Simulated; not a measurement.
# Magnetic state of CeTe2 from several starts

Aim: find out whether CeTe2 carries moments, and which collinear order costs least.

Program: an electronic-structure code. Level of theory: PBE with U = 6 eV on Ce f; plane-wave spin-polarised DFT, collinear, default PAW files, self-consistent single point. Results are calculated unless marked as measured.

This is a report of a sequence of runs, with most program output left out.

The database entry behind the starting cell differs from later determinations by our own check (an axis about 1.1 % long against later determinations), so it need not match the best structure at ambient conditions.

In doubt: a part-filled 4f shell, where there is one, can sit in one of many states, so energies may not be the lowest and differences between runs may mislead.

**1. Starting point**

It takes space group P4/nmm (No. 129, tetragonal). The conventional cell has a = 4.520 Å, b = 4.520 Å, c = 9.120 Å, α = 90.00°, β = 90.00°, γ = 90.00°. Nearest to Ce lie 9 Te at 3.28 to 3.36 Å. Nearest to Te lie 4 Te at 3.20 Å and 4 Ce at 3.28 Å. Te has 5 Ce at 3.33 to 3.36 Å nearest. Farther neighbours and most contacts between anions are not listed.

**2. Start 1: ferro ++**

The first start has every moment pointing the same way.

The input, input.yaml:

```yaml
crystal:
  lattice:
    - [4.52, 0.0, 0.0]
    - [0.0, 4.52, 0.0]
    - [0.0, 0.0, 9.12]
  atoms:
    - { symbol: Ce, position: [0.5, 0.0, 0.26], spin: 1.0 }
    - { symbol: Ce, position: [0.0, 0.5, 0.74], spin: 1.0 }
    - { symbol: Te, position: [0.0, 0.0, 0.0] }
    - { symbol: Te, position: [0.5, 0.5, 0.0] }
    - { symbol: Te, position: [0.5, 0.0, 0.625] }
    - { symbol: Te, position: [0.0, 0.5, 0.375] }
magnetization:
  spin_polarized: true
kpoints:
  mp_grid: { grid: [6, 6, 4] }
hamiltonian:
  xc: pbe
  hubbard: { sites: [{ species: Ce, l: f, u_eff: 6.0 }] }
scf:
  occupations: { method: fermi_dirac, width: 0.02 }
checkpoint:
  write: ground.run
  compress: false
  write_wavefunctions: false
  write_every: 100000
```

On the command line:

```console
dft run input.yaml --threads 4 --pin off --max-ram 8192MiB --backend cpu --events-out ev --progress --plain --runs-dir out
```

Wall time 45 s (4 threads of Arm Neoverse V2, shared host); peak memory 1.1 GiB; 2.9 min of CPU time.

Site moment by atom:

| atom | site moment (μB) |
| --- | --- |
| Ce1 | 1.000 |
| Ce2 | 1.000 |
| Te3 | -0.009 |
| Te4 | -0.009 |
| Te5 | -0.017 |
| Te6 | -0.017 |

The run ends ferromagnetic, with moments up to 1.000 μB.

**3. Run 2 (antiferro +−)**

Now an order with opposed moments, at the same cutoff and smearing.

The shells start from the occupation matrices of the lowest run so far, in the hope that the orders share one orbital state.

The input, input.yaml:

```yaml
crystal:
  lattice:
    - [4.52, 0.0, 0.0]
    - [0.0, 4.52, 0.0]
    - [0.0, 0.0, 9.12]
  atoms:
    - { symbol: Ce, position: [0.5, 0.0, 0.26], spin: 1.0 }
    - { symbol: Ce, position: [0.0, 0.5, 0.74], spin: -1.0 }
    - { symbol: Te, position: [0.0, 0.0, 0.0] }
    - { symbol: Te, position: [0.5, 0.5, 0.0] }
    - { symbol: Te, position: [0.5, 0.0, 0.625] }
    - { symbol: Te, position: [0.0, 0.5, 0.375] }
magnetization:
  spin_polarized: true
kpoints:
  mp_grid: { grid: [6, 6, 4] }
hamiltonian:
  xc: pbe
  hubbard:
    occupation_matrices:
      a0_more:
        matrix:
          - [0.0076, 0.0, 0.0, 0.0, -0.0001, 0.0, 0.0]
          - [0.0, 0.3121, -0.3054, 0.0, 0.0, -0.2394, -0.2415]
          - [0.0, -0.3054, 0.3121, 0.0, 0.0, 0.2415, 0.2394]
          - [0.0, 0.0, 0.0, 0.0082, 0.0, 0.0, 0.0]
          - [-0.0001, 0.0, 0.0, 0.0, 0.0053, 0.0, 0.0]
          - [0.0, -0.2394, 0.2415, 0.0, 0.0, 0.1969, 0.1918]
          - [0.0, -0.2415, 0.2394, 0.0, 0.0, 0.1918, 0.1969]
      a0_less:
        matrix:
          - [0.0071, 0.0, 0.0, 0.0, -0.0001, 0.0, 0.0]
          - [0.0, 0.0058, 0.0002, 0.0, 0.0, 0.0023, 0.0001]
          - [0.0, 0.0002, 0.0058, 0.0, 0.0, -0.0001, -0.0023]
          - [0.0, 0.0, 0.0, 0.0076, 0.0, 0.0, 0.0]
          - [-0.0001, 0.0, 0.0, 0.0, 0.0047, 0.0, 0.0]
          - [0.0, 0.0023, -0.0001, 0.0, 0.0, 0.0047, 0.0]
          - [0.0, 0.0001, -0.0023, 0.0, 0.0, 0.0, 0.0047]
      a1_more:
        matrix:
          - [0.0076, 0.0, 0.0, 0.0, 0.0001, 0.0, 0.0]
          - [0.0, 0.3121, 0.3054, 0.0, 0.0, -0.2394, 0.2415]
          - [0.0, 0.3054, 0.3121, 0.0, 0.0, -0.2415, 0.2394]
          - [0.0, 0.0, 0.0, 0.0082, 0.0, 0.0, 0.0]
          - [0.0001, 0.0, 0.0, 0.0, 0.0053, 0.0, 0.0]
          - [0.0, -0.2394, -0.2415, 0.0, 0.0, 0.1969, -0.1918]
          - [0.0, 0.2415, 0.2394, 0.0, 0.0, -0.1918, 0.1969]
      a1_less:
        matrix:
          - [0.0071, 0.0, 0.0, 0.0, 0.0001, 0.0, 0.0]
          - [0.0, 0.0058, -0.0002, 0.0, 0.0, 0.0023, -0.0001]
          - [0.0, -0.0002, 0.0058, 0.0, 0.0, 0.0001, -0.0023]
          - [0.0, 0.0, 0.0, 0.0076, 0.0, 0.0, 0.0]
          - [0.0001, 0.0, 0.0, 0.0, 0.0047, 0.0, 0.0]
          - [0.0, 0.0023, 0.0001, 0.0, 0.0, 0.0047, 0.0]
          - [0.0, -0.0001, -0.0023, 0.0, 0.0, 0.0, 0.0047]
    sites:
      - { site: 0, l: f, u_eff: 6.0, starting_ns: [{ spin: up, occupation_matrix: a0_more }, { spin: down, occupation_matrix: a0_less }] }
      - { site: 1, l: f, u_eff: 6.0, starting_ns: [{ spin: up, occupation_matrix: a1_less }, { spin: down, occupation_matrix: a1_more }] }
scf:
  occupations: { method: fermi_dirac, width: 0.02 }
  lower_state_search: "off"
checkpoint:
  write: ground.run
  compress: false
  write_wavefunctions: false
  write_every: 100000
```

Elapsed: 43 s, on 4 threads; peak memory 1.1 GiB.

Site moment by atom:

| atom | site moment (μB) |
| --- | --- |
| Ce1 | 1.00 |
| Ce2 | -1.00 |
| Te3 | 0.00 |
| Te4 | 0.00 |
| Te5 | 0.01 |
| Te6 | -0.01 |

The run ends antiferromagnetic, with moments up to 1.00 μB.

**4. Order 3, typed as antiferro q=(0,0,1/2) +−+−**

Wavevectors q are in fractions of the reciprocal vectors of the first cell as typed.

To compare like with like, the orbital state of the lowest run so far is carried over.

The cell is doubled to 12 atoms to hold this order.

The input, input.yaml:

```yaml
crystal:
  lattice:
    - [4.52, 0.0, 0.0]
    - [0.0, 4.52, 0.0]
    - [0.0, 0.0, 18.24]
  atoms:
    - { symbol: Ce, position: [0.5, 0.0, 0.13], spin: 1.0 }
    - { symbol: Ce, position: [0.5, 0.0, 0.63], spin: -1.0 }
    - { symbol: Ce, position: [0.0, 0.5, 0.37], spin: 1.0 }
    - { symbol: Ce, position: [0.0, 0.5, 0.87], spin: -1.0 }
    - { symbol: Te, position: [0.0, 0.0, 0.0] }
    - { symbol: Te, position: [0.0, 0.0, 0.5] }
    - { symbol: Te, position: [0.5, 0.5, 0.0] }
    - { symbol: Te, position: [0.5, 0.5, 0.5] }
    - { symbol: Te, position: [0.5, 0.0, 0.3125] }
    - { symbol: Te, position: [0.5, 0.0, 0.8125] }
    - { symbol: Te, position: [0.0, 0.5, 0.1875] }
    - { symbol: Te, position: [0.0, 0.5, 0.6875] }
magnetization:
  spin_polarized: true
kpoints:
  mp_grid: { grid: [6, 6, 2] }
hamiltonian:
  xc: pbe
  hubbard:
    occupation_matrices:
      a0_more:
        matrix:
          - [0.0076, 0.0, 0.0, 0.0, -0.0001, 0.0, 0.0]
          - [0.0, 0.3119, -0.3052, 0.0, 0.0, -0.2395, -0.2416]
          - [0.0, -0.3052, 0.3119, 0.0, 0.0, 0.2416, 0.2395]
          - [0.0, 0.0, 0.0, 0.0082, 0.0, 0.0, 0.0]
          - [-0.0001, 0.0, 0.0, 0.0, 0.0053, 0.0, 0.0]
          - [0.0, -0.2395, 0.2416, 0.0, 0.0, 0.1972, 0.192]
          - [0.0, -0.2416, 0.2395, 0.0, 0.0, 0.192, 0.1972]
      a0_less:
        matrix:
          - [0.007, 0.0, 0.0, 0.0, -0.0001, 0.0, 0.0]
          - [0.0, 0.0057, 0.0002, 0.0, 0.0, 0.0022, 0.0002]
          - [0.0, 0.0002, 0.0057, 0.0, 0.0, -0.0002, -0.0022]
          - [0.0, 0.0, 0.0, 0.0075, 0.0, 0.0, 0.0]
          - [-0.0001, 0.0, 0.0, 0.0, 0.0047, 0.0, 0.0]
          - [0.0, 0.0022, -0.0002, 0.0, 0.0, 0.0047, 0.0]
          - [0.0, 0.0002, -0.0022, 0.0, 0.0, 0.0, 0.0047]
      a1_more:
        matrix:
          - [0.0076, 0.0, 0.0, 0.0, 0.0001, 0.0, 0.0]
          - [0.0, 0.3119, 0.3052, 0.0, 0.0, -0.2395, 0.2416]
          - [0.0, 0.3052, 0.3119, 0.0, 0.0, -0.2416, 0.2395]
          - [0.0, 0.0, 0.0, 0.0082, 0.0, 0.0, 0.0]
          - [0.0001, 0.0, 0.0, 0.0, 0.0053, 0.0, 0.0]
          - [0.0, -0.2395, -0.2416, 0.0, 0.0, 0.1972, -0.192]
          - [0.0, 0.2416, 0.2395, 0.0, 0.0, -0.192, 0.1972]
      a1_less:
        matrix:
          - [0.007, 0.0, 0.0, 0.0, 0.0001, 0.0, 0.0]
          - [0.0, 0.0057, -0.0002, 0.0, 0.0, 0.0022, -0.0002]
          - [0.0, -0.0002, 0.0057, 0.0, 0.0, 0.0002, -0.0022]
          - [0.0, 0.0, 0.0, 0.0075, 0.0, 0.0, 0.0]
          - [0.0001, 0.0, 0.0, 0.0, 0.0047, 0.0, 0.0]
          - [0.0, 0.0022, 0.0002, 0.0, 0.0, 0.0047, 0.0]
          - [0.0, -0.0002, -0.0022, 0.0, 0.0, 0.0, 0.0047]
    sites:
      - { site: 0, l: f, u_eff: 6.0, starting_ns: [{ spin: up, occupation_matrix: a0_more }, { spin: down, occupation_matrix: a0_less }] }
      - { site: 1, l: f, u_eff: 6.0, starting_ns: [{ spin: up, occupation_matrix: a0_less }, { spin: down, occupation_matrix: a0_more }] }
      - { site: 2, l: f, u_eff: 6.0, starting_ns: [{ spin: up, occupation_matrix: a1_more }, { spin: down, occupation_matrix: a1_less }] }
      - { site: 3, l: f, u_eff: 6.0, starting_ns: [{ spin: up, occupation_matrix: a1_less }, { spin: down, occupation_matrix: a1_more }] }
scf:
  occupations: { method: fermi_dirac, width: 0.02 }
  lower_state_search: "off"
checkpoint:
  write: ground.run
  compress: false
  write_wavefunctions: false
  write_every: 100000
```

Wall time 1.9 min (4 threads); peak memory 2.3 GiB.

Site moment by atom:

| atom | site moment (μB) |
| --- | --- |
| Ce1 | 1.00 |
| Ce2 | -1.00 |
| Ce3 | 1.00 |
| Ce4 | -1.00 |
| Te5 | 0.00 |
| Te6 | 0.00 |
| Te7 | 0.00 |
| Te8 | 0.00 |
| Te9 | -0.01 |
| Te10 | 0.01 |
| Te11 | -0.01 |
| Te12 | 0.01 |

The run ends antiferromagnetic, with moments up to 1.00 μB.

**5. Run 4 (antiferro q=(0,0,1/2) +−−+)**

A self-consistent run from these starting moments shows which magnetic state they lead to.

The shells start from the occupation matrices of the lowest run so far, in the hope that the orders share one orbital state.

This order needs a doubled cell of 12 atoms.

input.yaml: that of step 4 with these lines changed.

```diff
@@ -8,4 +8,4 @@
     - { symbol: Ce, position: [0.5, 0.0, 0.63], spin: -1.0 }
-    - { symbol: Ce, position: [0.0, 0.5, 0.37], spin: 1.0 }
-    - { symbol: Ce, position: [0.0, 0.5, 0.87], spin: -1.0 }
+    - { symbol: Ce, position: [0.0, 0.5, 0.37], spin: -1.0 }
+    - { symbol: Ce, position: [0.0, 0.5, 0.87], spin: 1.0 }
     - { symbol: Te, position: [0.0, 0.0, 0.0] }
@@ -65,4 +65,4 @@
       - { site: 1, l: f, u_eff: 6.0, starting_ns: [{ spin: up, occupation_matrix: a0_less }, { spin: down, occupation_matrix: a0_more }] }
-      - { site: 2, l: f, u_eff: 6.0, starting_ns: [{ spin: up, occupation_matrix: a1_more }, { spin: down, occupation_matrix: a1_less }] }
-      - { site: 3, l: f, u_eff: 6.0, starting_ns: [{ spin: up, occupation_matrix: a1_less }, { spin: down, occupation_matrix: a1_more }] }
+      - { site: 2, l: f, u_eff: 6.0, starting_ns: [{ spin: up, occupation_matrix: a1_less }, { spin: down, occupation_matrix: a1_more }] }
+      - { site: 3, l: f, u_eff: 6.0, starting_ns: [{ spin: up, occupation_matrix: a1_more }, { spin: down, occupation_matrix: a1_less }] }
 scf:
```

Run time: 1.8 min. Hardware: 4 threads; peak memory 2.3 GiB; 7.3 min of CPU time.

The run ends antiferromagnetic, with moments up to 1.00 μB.

**6. Start 5: antiferro q=(0,1/2,0) +−+−**

The density is converged from the given moments; the state reached depends on that start.

The shells start from the occupation matrices of the lowest run so far, in the hope that the orders share one orbital state.

This order needs a doubled cell of 12 atoms.

This run holds the same structure in another cell (b 4.520 → 9.040 Å, c 18.240 → 9.120 Å).

input.yaml: that of step 5 with these lines changed.

```diff
@@ -3,17 +3,17 @@
     - [4.52, 0.0, 0.0]
-    - [0.0, 4.52, 0.0]
-    - [0.0, 0.0, 18.24]
+    - [0.0, 9.04, 0.0]
+    - [0.0, 0.0, 9.12]
   atoms:
-    - { symbol: Ce, position: [0.5, 0.0, 0.13], spin: 1.0 }
-    - { symbol: Ce, position: [0.5, 0.0, 0.63], spin: -1.0 }
-    - { symbol: Ce, position: [0.0, 0.5, 0.37], spin: -1.0 }
-    - { symbol: Ce, position: [0.0, 0.5, 0.87], spin: 1.0 }
+    - { symbol: Ce, position: [0.5, 0.0, 0.26], spin: 1.0 }
+    - { symbol: Ce, position: [0.5, 0.5, 0.26], spin: -1.0 }
+    - { symbol: Ce, position: [0.0, 0.25, 0.74], spin: 1.0 }
+    - { symbol: Ce, position: [0.0, 0.75, 0.74], spin: -1.0 }
     - { symbol: Te, position: [0.0, 0.0, 0.0] }
-    - { symbol: Te, position: [0.0, 0.0, 0.5] }
-    - { symbol: Te, position: [0.5, 0.5, 0.0] }
-    - { symbol: Te, position: [0.5, 0.5, 0.5] }
-    - { symbol: Te, position: [0.5, 0.0, 0.3125] }
-    - { symbol: Te, position: [0.5, 0.0, 0.8125] }
-    - { symbol: Te, position: [0.0, 0.5, 0.1875] }
-    - { symbol: Te, position: [0.0, 0.5, 0.6875] }
+    - { symbol: Te, position: [0.0, 0.5, 0.0] }
+    - { symbol: Te, position: [0.5, 0.25, 0.0] }
+    - { symbol: Te, position: [0.5, 0.75, 0.0] }
+    - { symbol: Te, position: [0.5, 0.0, 0.625] }
+    - { symbol: Te, position: [0.5, 0.5, 0.625] }
+    - { symbol: Te, position: [0.0, 0.25, 0.375] }
+    - { symbol: Te, position: [0.0, 0.75, 0.375] }
 magnetization:
@@ -21,3 +21,3 @@
 kpoints:
-  mp_grid: { grid: [6, 6, 2] }
+  mp_grid: { grid: [6, 3, 4] }
 hamiltonian:
@@ -65,4 +65,4 @@
       - { site: 1, l: f, u_eff: 6.0, starting_ns: [{ spin: up, occupation_matrix: a0_less }, { spin: down, occupation_matrix: a0_more }] }
-      - { site: 2, l: f, u_eff: 6.0, starting_ns: [{ spin: up, occupation_matrix: a1_less }, { spin: down, occupation_matrix: a1_more }] }
-      - { site: 3, l: f, u_eff: 6.0, starting_ns: [{ spin: up, occupation_matrix: a1_more }, { spin: down, occupation_matrix: a1_less }] }
+      - { site: 2, l: f, u_eff: 6.0, starting_ns: [{ spin: up, occupation_matrix: a1_more }, { spin: down, occupation_matrix: a1_less }] }
+      - { site: 3, l: f, u_eff: 6.0, starting_ns: [{ spin: up, occupation_matrix: a1_less }, { spin: down, occupation_matrix: a1_more }] }
 scf:
```

Run time: 81 s. Hardware: 4 threads; peak memory 2.4 GiB; 5.3 min of CPU time.

The run ends antiferromagnetic, with moments up to 1.00 μB, 0.0883 meV an atom below the first run in free energy.

**7. Start 6: antiferro q=(1/2,1/2,0) +−+−**

To compare like with like, the orbital state of the lowest run so far is carried over.

The cell is doubled to 12 atoms to hold this order.

This run holds the same structure in another cell (a 4.520 → 9.040 Å, b 9.040 → 6.392 Å, γ 90.0 → 45.0°).

The input, input.yaml:

```yaml
crystal:
  lattice:
    - [9.04, 0.0, 0.0]
    - [4.52, 4.52, 0.0]
    - [0.0, 0.0, 9.12]
  atoms:
    - { symbol: Ce, position: [0.25, 0.0, 0.26], spin: 1.0 }
    - { symbol: Ce, position: [0.75, 0.0, 0.26], spin: -1.0 }
    - { symbol: Ce, position: [0.75, 0.5, 0.74], spin: 1.0 }
    - { symbol: Ce, position: [0.25, 0.5, 0.74], spin: -1.0 }
    - { symbol: Te, position: [0.0, 0.0, 0.0] }
    - { symbol: Te, position: [0.5, 0.0, 0.0] }
    - { symbol: Te, position: [0.0, 0.5, 0.0] }
    - { symbol: Te, position: [0.5, 0.5, 0.0] }
    - { symbol: Te, position: [0.25, 0.0, 0.625] }
    - { symbol: Te, position: [0.75, 0.0, 0.625] }
    - { symbol: Te, position: [0.75, 0.5, 0.375] }
    - { symbol: Te, position: [0.25, 0.5, 0.375] }
magnetization:
  spin_polarized: true
kpoints:
  mp_grid: { grid: [3, 6, 4] }
hamiltonian:
  xc: pbe
  hubbard:
    occupation_matrices:
      a0_more:
        matrix:
          - [0.0076, 0.0, 0.0, 0.0, -0.0001, 0.0, 0.0]
          - [0.0, 0.3119, -0.3053, 0.0, 0.0, -0.2394, -0.2416]
          - [0.0, -0.3053, 0.3121, 0.0, 0.0, 0.2415, 0.2396]
          - [0.0, 0.0, 0.0, 0.0082, 0.0, 0.0, 0.0]
          - [-0.0001, 0.0, 0.0, 0.0, 0.0053, 0.0, 0.0]
          - [0.0, -0.2394, 0.2415, 0.0, 0.0, 0.197, 0.1919]
          - [0.0, -0.2416, 0.2396, 0.0, 0.0, 0.1919, 0.1972]
      a0_less:
        matrix:
          - [0.007, 0.0, 0.0, 0.0, -0.0001, 0.0, 0.0]
          - [0.0, 0.0057, 0.0002, 0.0, 0.0, 0.0023, 0.0002]
          - [0.0, 0.0002, 0.0058, 0.0, 0.0, -0.0002, -0.0022]
          - [0.0, 0.0, 0.0, 0.0075, 0.0, 0.0, 0.0]
          - [-0.0001, 0.0, 0.0, 0.0, 0.0047, 0.0, 0.0]
          - [0.0, 0.0023, -0.0002, 0.0, 0.0, 0.0047, 0.0]
          - [0.0, 0.0002, -0.0022, 0.0, 0.0, 0.0, 0.0047]
      a1_more:
        matrix:
          - [0.0076, 0.0, 0.0, 0.0, 0.0001, 0.0, 0.0]
          - [0.0, 0.3119, 0.3053, 0.0, 0.0, -0.2394, 0.2416]
          - [0.0, 0.3053, 0.3121, 0.0, 0.0, -0.2415, 0.2396]
          - [0.0, 0.0, 0.0, 0.0082, 0.0, 0.0, 0.0]
          - [0.0001, 0.0, 0.0, 0.0, 0.0053, 0.0, 0.0]
          - [0.0, -0.2394, -0.2415, 0.0, 0.0, 0.197, -0.1919]
          - [0.0, 0.2416, 0.2396, 0.0, 0.0, -0.1919, 0.1972]
      a1_less:
        matrix:
          - [0.007, 0.0, 0.0, 0.0, 0.0001, 0.0, 0.0]
          - [0.0, 0.0057, -0.0002, 0.0, 0.0, 0.0023, -0.0002]
          - [0.0, -0.0002, 0.0058, 0.0, 0.0, 0.0002, -0.0022]
          - [0.0, 0.0, 0.0, 0.0075, 0.0, 0.0, 0.0]
          - [0.0001, 0.0, 0.0, 0.0, 0.0047, 0.0, 0.0]
          - [0.0, 0.0023, 0.0002, 0.0, 0.0, 0.0047, 0.0]
          - [0.0, -0.0002, -0.0022, 0.0, 0.0, 0.0, 0.0047]
    sites:
      - { site: 0, l: f, u_eff: 6.0, starting_ns: [{ spin: up, occupation_matrix: a0_more }, { spin: down, occupation_matrix: a0_less }] }
      - { site: 1, l: f, u_eff: 6.0, starting_ns: [{ spin: up, occupation_matrix: a0_less }, { spin: down, occupation_matrix: a0_more }] }
      - { site: 2, l: f, u_eff: 6.0, starting_ns: [{ spin: up, occupation_matrix: a1_more }, { spin: down, occupation_matrix: a1_less }] }
      - { site: 3, l: f, u_eff: 6.0, starting_ns: [{ spin: up, occupation_matrix: a1_less }, { spin: down, occupation_matrix: a1_more }] }
scf:
  occupations: { method: fermi_dirac, width: 0.02 }
  lower_state_search: "off"
checkpoint:
  write: ground.run
  compress: false
  write_wavefunctions: false
  write_every: 100000
```

The job ended after 91 s (4 threads; peak memory 2.6 GiB; 6 min of CPU time).

The run ends antiferromagnetic, with moments up to 1.00 μB, 0.0923 meV an atom below the first run in free energy.

(Continued in part 2 of 2.)

[Logs and program files are shortened in this print: banners, set-up blocks, solver, clock and traceback lines can be left out without a mark of their own.]

[Logs are printed without paths, hosts, clocks, repeated set-up lines and the standing remarks that a program may print on its own settings, such as how far it seeks lower states.]

[Hosts, paths, dates, database ids (printed as entryN), source tags and the programs' standing remarks are cut or masked in the printed files.]

[Where a cell is said to come from a database of computed structures, the database is the Materials Project.]
